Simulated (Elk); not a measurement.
**AlAs (F-43m): refractive index against wavelength**

The refractive index of AlAs (F-43m) below the direct gap (2.06 eV on the mesh) is read from one computed spectrum, n = √(Re ε).

The structure is cubic, space group F-43m (No. 216). The conventional cell has a = 5.661 Å, b = 5.661 Å, c = 5.661 Å, α = 90.00°, β = 90.00°, γ = 90.00°. As on site c has 4 Al at 2.45 Å as nearest neighbours. Al on site a is surrounded by 4 As at 2.45 Å.

Method: Elk 11.2.3 (patched build), PBE, independent particles, k-mesh 11×11×11, Lorentzian half width 0.15 eV.

Launch of the response step: `OMP_NUM_THREADS=4 elk`. The run took 11 s, its band step included, on 4 threads of AMD EPYC 9B45 (Zen 5), with other jobs on the host.

```tsv
wavelength (nm)	photon energy E (eV)	n
3000	0.413	3.1589
2000	0.620	3.1764
1550	0.800	?
1310	0.946	3.2203
1064	1.165	3.2630
850	1.459	3.3414
```

In the single-oscillator model n² − 1 = E₀E_d/(E₀² − E²), so 1/(n² − 1) = E₀/E_d − E²/(E₀E_d) is linear in E².

Working, on the rows shown:

| x = E² (eV²) | y = 1/(n² − 1) |
| --- | --- |
| 0.170801 | 0.111375 |
| 0.384302 | 0.110017 |
| 0.895757 | 0.10672 |
| 1.35784 | 0.103657 |
| 2.12762 | 0.0983772 |

Means: x̄ = 0.98727, ȳ = 0.10603. Σ(x − x̄)(y − ȳ) = -0.01644, Σ(x − x̄)² = 2.476. Slope = -0.01644 / 2.476 = -0.006638; intercept = ȳ − slope · x̄ = 0.11258. Turned back into n, the line misses the rows shown by at most 0.0013.

Problem. Predict the last column of the withheld row from the fit.

Solution. At x = 0.63984 the line gives y = 0.10834, that is 3.1985. The run gave 3.1981, so the interpolation is off by 0.00043, 0.2 % of the range in the table.

Refitted with all rows, the slope is -0.006642 and the intercept 0.11259. These give E₀ = √(intercept/−slope) = 4.12 eV and E_d = E₀/intercept = 36.6 eV; E₀ is 2.0 times the direct gap. The electronic limit at long wavelengths, without lattice vibrations, is n = √(1 + 1/intercept) = 3.144. Excitons are left out and so are local fields; PBE gaps are as a rule too small. The values come from a sum over the points of one k-mesh and carry its error, which grows as the direct gap shrinks. Spin-orbit coupling is left out.

[Logs are printed without paths, hosts, clocks, repeated set-up lines and the standing remarks that a program may print on its own settings, such as how far it seeks lower states.]
